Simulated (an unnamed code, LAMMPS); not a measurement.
# Relaxing water on NaF(100), from a frame at 300 K (148 atoms)

Wanted: the relaxed structure of water on NaF(100), from a frame at 300 K (148 atoms) and its electronic structure.

Program: the unnamed code. Level of theory: Kohn-Sham DFT, PBE+D4, PAW (set soft_2), plane waves. Results are calculated unless marked as measured.

Most raw output is cut from this account.

### Step 1. The starting structure

The cell holds 148 atoms: 32 Na, 32 F, 28 O and 56 H. Cell: a = 9.260 Å, b = 9.260 Å, c = 19.343 Å, α = 90.0°, β = 90.0°, γ = 90.0°. It derives from NaF (NaF(100), 4 layers, 2 x 2 surface cells, a = 4.63 A). 28 H2O placed at random, at 0.997 g/cm³, on a fixed slab of NaF(100), 4 layers, 2 x 2 surface cells, a = 4.63 Å, filling the gap to the slab's periodic image; overlaps pushed apart, then 10 ps at 400 K with Joung-Cheatham ions (J. Phys. Chem. B 112, 9020 (2008)); SPC/E water (Berendsen, Grigera and Straatsma, J. Phys. Chem. 91, 6269 (1987)). Snapshot after 20 ps at 300 K and fixed volume. Regions: solid, 64 atoms (32 Na and 32 F); liquid, 84 atoms (28 O and 56 H).

Before any run, some limits are plain. The network of contacts between molecules at the start is that of the classical potential that made the cell. Sampling is at Γ alone, for a cell whose shortest periodic width is 9 Å.

### Step 2. The classical run that made the cell

A classical potential supplies the starting structure, since it reaches far longer times than DFT.

This step: classical MD, Joung-Cheatham ions (J. Phys. Chem. B 112, 9020 (2008)); SPC/E water (Berendsen, Grigera and Straatsma, J. Phys. Chem. 91, 6269 (1987)) (LAMMPS 22 Jul 2025 - Update 4).

in.lmp

```
# water on NaF(100)
units real
atom_style full
boundary p p p
bond_style harmonic
angle_style harmonic
dihedral_style opls
improper_style harmonic
special_bonds lj 0 0 0.5 coul 0 0 0.75
read_data data.lmp
group solid id <= 64
group liq subtract all solid
fix hold solid setforce 0 0 0
neigh_modify exclude group solid solid
neigh_modify delay 0 every 1 check yes one 4000
comm_modify cutoff 12.0
timestep 0.5
thermo_style custom step time temp pe press density
compute tl liq temp
thermo_modify temp tl
thermo_modify norm yes
# push overlapping molecules apart
pair_style soft 2.6
pair_coeff * * 0.0
variable a equal ramp(1,60)
fix ad all adapt 1 pair soft a * * v_a
velocity liq create 400 525706 mom yes dist gaussian
fix lim liq nve/limit 0.03
fix lan liq langevin 400 400 50 525707 zero yes
thermo 1000
run 3000 post no
unfix ad
pair_style lj/cut/coul/long 8.3
pair_modify mix arithmetic
# [... 23 lines left out ...]
compute msd liq msd com yes
thermo 5000
fix md liq nvt temp 300 300 100
run 20000 post no
print "== T300: mean square displacement over the hold $(c_msd[4]:%.2f) A^2"
unfix md
uncompute msd
write_dump all custom T300.dump id type xs ys zs modify sort id
```

Command:

```
lmp -in in.lmp -log none -nocite
```

The input also reads data.lmp (atoms, bonds and types; not printed here).

### Step 3. Single point at the start

A single point comes first, to see the forces before anything moves.

input.yaml

```yaml
crystal:
  lattice:
    - [9.26, 0.0, 0.0]
    - [0.0, 9.26, 0.0]
    - [0.0, 0.0, 19.3427]
  atoms:
    - { symbol: Na, position: [0.0, 0.0, 0.0] }
    - { symbol: F, position: [0.25, 0.0, 0.0] }
    - { symbol: Na, position: [0.0, 0.25, 0.11968] }
    - { symbol: F, position: [0.25, 0.25, 0.11968] }
    - { symbol: Na, position: [0.25, 0.0, 0.11968] }
    - { symbol: F, position: [0.0, 0.0, 0.11968] }
    - { symbol: Na, position: [0.25, 0.25, 0.0] }
    - { symbol: F, position: [0.0, 0.25, 0.0] }
    - { symbol: Na, position: [0.0, 0.0, 0.23937] }
    - { symbol: F, position: [0.25, 0.0, 0.23937] }
    - { symbol: Na, position: [0.0, 0.25, 0.35905] }
    - { symbol: F, position: [0.25, 0.25, 0.35905] }
    - { symbol: Na, position: [0.25, 0.0, 0.35905] }
    - { symbol: F, position: [0.0, 0.0, 0.35905] }
    - { symbol: Na, position: [0.25, 0.25, 0.23937] }
    - { symbol: F, position: [0.0, 0.25, 0.23937] }
    - { symbol: Na, position: [0.0, 0.5, 0.0] }
    - { symbol: F, position: [0.25, 0.5, 0.0] }
    - { symbol: Na, position: [0.0, 0.75, 0.11968] }
    - { symbol: F, position: [0.25, 0.75, 0.11968] }
    - { symbol: Na, position: [0.25, 0.5, 0.11968] }
    - { symbol: F, position: [0.0, 0.5, 0.11968] }
    - { symbol: Na, position: [0.25, 0.75, 0.0] }
    - { symbol: F, position: [0.0, 0.75, 0.0] }
    - { symbol: Na, position: [0.0, 0.5, 0.23937] }
    - { symbol: F, position: [0.25, 0.5, 0.23937] }
    - { symbol: Na, position: [0.0, 0.75, 0.35905] }
    - { symbol: F, position: [0.25, 0.75, 0.35905] }
    - { symbol: Na, position: [0.25, 0.5, 0.35905] }
    - { symbol: F, position: [0.0, 0.5, 0.35905] }
    - { symbol: Na, position: [0.25, 0.75, 0.23937] }
    - { symbol: F, position: [0.0, 0.75, 0.23937] }
    [... 110 atom lines left out ...]
    - { symbol: O, position: [0.02714, 0.86013, 0.77053] }
    - { symbol: H, position: [0.11804, 0.85322, 0.79824] }
    - { symbol: H, position: [0.04622, 0.8272, 0.72215] }
    - { symbol: O, position: [0.33681, 0.63235, 0.82748] }
    - { symbol: H, position: [0.29972, 0.73376, 0.82825] }
    - { symbol: H, position: [0.41028, 0.61965, 0.86488] }
kpoints:
  mp_grid: { grid: [1, 1, 1] }
hamiltonian:
  xc: pbe
  dispersion: d4
scf:
  occupations: { method: fixed }
output:
  forces: true
  stress: true
  populations: intrinsic
  dos:
    method: { smearing: { sigma: 0.15 } }
    de: 0.1
    projected:
      site_lists:
        F: [F]
        H: [H]
        Na: [Na]
        O: [O]
        solid: [0, 1, 2, 3, 4, 5, 6, 7, 8, 9, 10, 11, 12, 13, 14, 15, 16, 17, 18, 19, 20, 21, 22, 23, 24, 25, 26, 27, 28, 29, 30, 31, 32, 33, 34, 35, 36, 37, 38, 39, 40, 41, 42, 43, 44, 45, 46, 47, 48, 49, 50, 51, 52, 53, 54, 55, 56, 57, 58, 59, 60, 61, 62, 63]
  eigenvalues: true
```

Command:

```
dft run input.yaml --threads 4 --pin off --max-ram 8192MiB --backend cpu --events-out ev --progress --plain --runs-dir out
```

Run time: 34 s. Hardware: 4 threads of Arm Neoverse V2, shared host; peak memory 2.4 GiB.

Numbers from this run:

| Quantity | Value |
| --- | --- |
| free energy | -90309.3991 eV |
| free energy per atom | -610.1986 eV/atom |
| SCF cycles | 10 |
| pressure | -0.7894 GPa |
| r.m.s. force component | 0.38 eV/Å |
| longest force | 1.539 eV/Å |
| Fermi energy | -0.03353 eV |
| gap (highest filled to lowest empty level) | 4.274 eV |

The r.m.s. force component of 0.38 eV/Å and the pressure of -0.79 GPa set the starting point.

Neighbours are counted within 1.21 Å (H-O), 2.73 Å (F-Na), 3.09 Å (Na-O).

Length of the force by element and coordination:

| element | coordination | atoms | mean length of the force (eV/Å) | spread | least | most |
| --- | --- | --- | --- | --- | --- | --- |
| F | all | 32 | 0.131 | 0.0974 | 0.0298 | 0.402 |
| F | 5 | 16 | 0.199 | 0.0967 | 0.0591 | 0.402 |
| F | 6 | 16 | 0.0628 | 0.0196 | 0.0298 | 0.113 |
| H | all | 56 | 0.865 | 0.293 | 0.243 | 1.54 |
| Na | all | 32 | 0.198 | 0.148 | 0.025 | 0.543 |
| Na | 5 | 6 | 0.329 | 0.0667 | 0.224 | 0.441 |
| Na | 6 | 25 | 0.160 | 0.141 | 0.025 | 0.543 |
| Na | 7 | 1 | 0.381 | 0 | 0.381 | 0.381 |
| O | all | 28 | 0.661 | 0.290 | 0.219 | 1.47 |
| O | 2 | 17 | 0.747 | 0.281 | 0.269 | 1.47 |
| O | 3 | 11 | 0.529 | 0.251 | 0.219 | 1.17 |

### Step 4. Relaxation

With the cell held, the atoms are moved downhill towards a nearby minimum.

input.yaml, the sections that differ from step 3:

```yaml
output:
  forces: true
relax:
  f_tol: 0.05
  max_steps: 200
# crystal, kpoints, hamiltonian, scf: as in step 3
```

Elapsed: 5.3 min, on 4 threads; peak memory 2.2 GiB; 21 min of CPU time.

Relaxation path:

| step | energy less that of the first step (eV) | largest force component (eV/Å) |
| --- | --- | --- |
| 1 | 0.0000 | 1.3636 |
| 2 | -1.9828 | 1.0726 |
| 3 | -2.7974 | 1.3229 |
| 4 | -3.4083 | 1.1613 |
| 5 | -3.8075 | 0.8152 |
| 6 | -4.1408 | 1.0395 |
| 7 | -4.3301 | 0.7306 |
| 8 | -4.4413 | 0.6675 |
| 9 | -4.5519 | 0.7779 |
| 10 | -4.6706 | 0.3248 |
| 11 | -4.7982 | 0.1004 |
| 12 | -4.8674 | 0.2183 |
| 13 | -4.9088 | 0.2237 |
| 14 | -4.9389 | 0.1565 |
| 15 | -4.9543 | 0.3612 |
| 16 | -4.9734 | 0.1272 |
| 17 | -4.9642 | 0.2046 |
| 18 | -4.9874 | 0.0296 |
| 19 | -4.9932 | 0.1360 |
| 20 | -4.9952 | 0.0410 |

Relaxation step 17 was tried and not accepted.

The atoms that moved most (Å):

| atom | dx | dy | dz | length |
| --- | --- | --- | --- | --- |
| H111 | 0.827 | 0.498 | 0.908 | 1.325 |
| O110 | 0.747 | 0.460 | 0.906 | 1.261 |
| H72 | 0.851 | -0.686 | -0.254 | 1.122 |
| H94 | -0.469 | -0.973 | -0.117 | 1.086 |
| O80 | -1.019 | -0.307 | 0.100 | 1.069 |
| H121 | -0.547 | -0.510 | -0.760 | 1.066 |
| H100 | -0.103 | 0.557 | -0.889 | 1.054 |
| O119 | -0.510 | -0.696 | -0.596 | 1.049 |

The relaxation changed the energy by -33.8 meV/atom, and atoms moved by 0.49 Å r.m.s., 1.3 Å at most.

### Step 5. Local order after relaxation

Bonds before and after, by the cutoffs listed below:

| pair | bonds before | bonds after | mean before (Å) | mean after (Å) | spread before (Å) | spread after (Å) |
| --- | --- | --- | --- | --- | --- | --- |
| H-O | 56 | 56 | 1.000 | 0.992 | 0.000 | 0.008 |
| F-Na | 176 | 176 | 2.315 | 2.332 | 0.000 | 0.050 |
| Na-O | 9 | 10 | 2.610 | 2.506 | 0.131 | 0.082 |

Density 1.85 g/cm³, 11.21 Å³ an atom.

Pair distribution functions g(r), in bins of 0.2 Å:

| r (Å) | total | H-H | H-F | H-Na | H-O | F-F | F-Na |
| --- | --- | --- | --- | --- | --- | --- | --- |
| 0.90 | 3.04 | 0.00 | 0.00 | 0.00 | 21.25 | 0.00 | 0.00 |
| 1.10 | 0.46 | 0.00 | 0.00 | 0.00 | 3.21 | 0.00 | 0.00 |
| 1.30 | 0.00 | 0.00 | 0.00 | 0.00 | 0.00 | 0.00 | 0.00 |
| 1.50 | 0.47 | 3.27 | 0.00 | 0.00 | 0.00 | 0.00 | 0.00 |
| 1.70 | 0.96 | 1.44 | 0.77 | 0.00 | 4.38 | 0.00 | 0.00 |
| 1.90 | 0.24 | 0.00 | 0.32 | 0.00 | 1.34 | 0.00 | 0.00 |
| 2.10 | 0.29 | 1.76 | 0.00 | 0.00 | 0.29 | 0.00 | 0.00 |
| 2.30 | 2.46 | 3.89 | 0.00 | 0.33 | 0.16 | 0.00 | 19.50 |
| 2.50 | 0.49 | 1.79 | 0.00 | 0.12 | 0.07 | 0.00 | 1.39 |
| 2.70 | 0.56 | 0.76 | 0.05 | 0.39 | 0.23 | 0.00 | 0.00 |
| 2.90 | 0.40 | 0.63 | 0.04 | 0.47 | 0.99 | 0.00 | 0.00 |
| 3.10 | 0.84 | 0.95 | 0.49 | 0.58 | 3.17 | 0.13 | 0.00 |
| 3.30 | 2.44 | 1.21 | 0.40 | 0.34 | 2.65 | 18.35 | 0.00 |
| 3.50 | 0.86 | 1.86 | 0.52 | 0.30 | 1.82 | 0.54 | 0.00 |
| 3.70 | 0.73 | 2.08 | 0.27 | 0.27 | 1.63 | 0.00 | 0.00 |
| 3.90 | 0.86 | 1.81 | 0.39 | 0.24 | 1.75 | 0.00 | 1.68 |
| 4.10 | 1.28 | 1.88 | 0.52 | 0.42 | 1.27 | 0.00 | 5.85 |
| 4.30 | 0.75 | 1.62 | 0.58 | 0.42 | 1.65 | 0.00 | 0.04 |
| 4.50 | 0.78 | 1.67 | 0.38 | 0.38 | 1.29 | 0.74 | 0.00 |
| 4.70 | 1.11 | 1.53 | 0.37 | 0.33 | 1.73 | 3.81 | 0.00 |
| 4.90 | 0.81 | 1.56 | 0.67 | 0.55 | 1.73 | 0.22 | 0.00 |
| 5.10 | 1.48 | 1.31 | 0.62 | 0.55 | 1.43 | 0.00 | 8.20 |
| 5.30 | 1.19 | 1.35 | 0.30 | 0.46 | 1.68 | 0.00 | 5.25 |
| 5.50 | 0.73 | 1.36 | 0.47 | 0.80 | 1.15 | 0.37 | 0.24 |
| 5.70 | 1.54 | 1.46 | 0.51 | 0.56 | 1.36 | 8.91 | 0.00 |
| 5.90 | 0.85 | 1.58 | 0.43 | 0.70 | 1.42 | 0.86 | 0.00 |
| 6.10 | 0.76 | 1.33 | 0.64 | 0.70 | 1.44 | 0.00 | 0.00 |
| 6.30 | 0.75 | 1.07 | 0.95 | 0.60 | 1.23 | 0.00 | 0.00 |

Bonds by pair of elements; cutoffs follow the first minimum of g(r), held within bounds set by covalent radii, and pairs that aren't listed don't count as bonded:

| pair A-B | cutoff (Å) | bonds | mean length (Å) | spread (Å) | shortest (Å) | B about A | A about B |
| --- | --- | --- | --- | --- | --- | --- | --- |
| H-O | 1.21 | 56 | 0.992 | 0.008 | 0.972 | 1 | 2 |
| F-Na | 2.88 | 176 | 2.33 | 0.05 | 2.24 | 5.5 | 5.5 |
| Na-O | 2.93 | 10 | 2.51 | 0.082 | 2.38 | 0.312 | 0.357 |

How many atoms have how many bonded neighbours:

| element | mean | 1 | 2 | 3 | 5 | 6 |
| --- | --- | --- | --- | --- | --- | --- |
| F | 5.5 | 0 | 0 | 0 | 16 | 16 |
| H | 1 | 56 | 0 | 0 | 0 | 0 |
| Na | 5.81 | 0 | 0 | 0 | 6 | 26 |
| O | 2.36 | 0 | 18 | 10 | 0 | 0 |

Bond angles (no mean is given where the spread exceeds 20°):

| angle | count | mean (°) | spread (°) |
| --- | --- | --- | --- |
| Na-F-Na | 400 | - | - |
| F-Na-F | 400 | - | - |
| F-Na-O | 50 | - | - |
| H-O-H | 28 | 106 | 2.1 |
| H-O-Na | 20 | - | - |

Hydrogen bonds between water molecules (O–O under 3.5 Å, H–O···O angle under 30°):

| hydrogen bonds to other water | molecules |
| --- | --- |
| 0 | 0 |
| 1 | 0 |
| 2 | 8 |
| 3 | 6 |
| 4 | 12 |
| 5 | 2 |

First shells of the ions:

| ion | count | shell | mean number |
| --- | --- | --- | --- |
| Na | 32 | water O within 3.1 A | 0.31 |

Bond length by coordination (bonds to H left out):

| element | coordination | atoms | mean bond length (Å) |
| --- | --- | --- | --- |
| F | 5 | 16 | 2.33 |
| F | 6 | 16 | 2.33 |
| Na | 5 | 6 | 2.31 |
| Na | 6 | 26 | 2.35 |
| O | 3 | 10 | 2.51 |

With the cutoffs above, 50 % of F atoms have 5 and as many 6, all H atoms have 1, 81 % of Na atoms have 6 and 64 % of O atoms have 2 bonded neighbours. The 28 water molecules hold 3.29 hydrogen bonds each to other water on average, with a mean O–O distance of 2.78 Å. Ion shells in this frame: Na 0.3 (water O within 3.1 Å).

(Part 1 of 2 ends here.)

[Logs are printed without paths, hosts, clocks, repeated set-up lines and the standing remarks that a program may print on its own settings, such as how far it seeks lower states.]

[Hosts, paths, dates, database ids (printed as entryN), source tags and the programs' standing remarks are cut or masked in the printed files.]
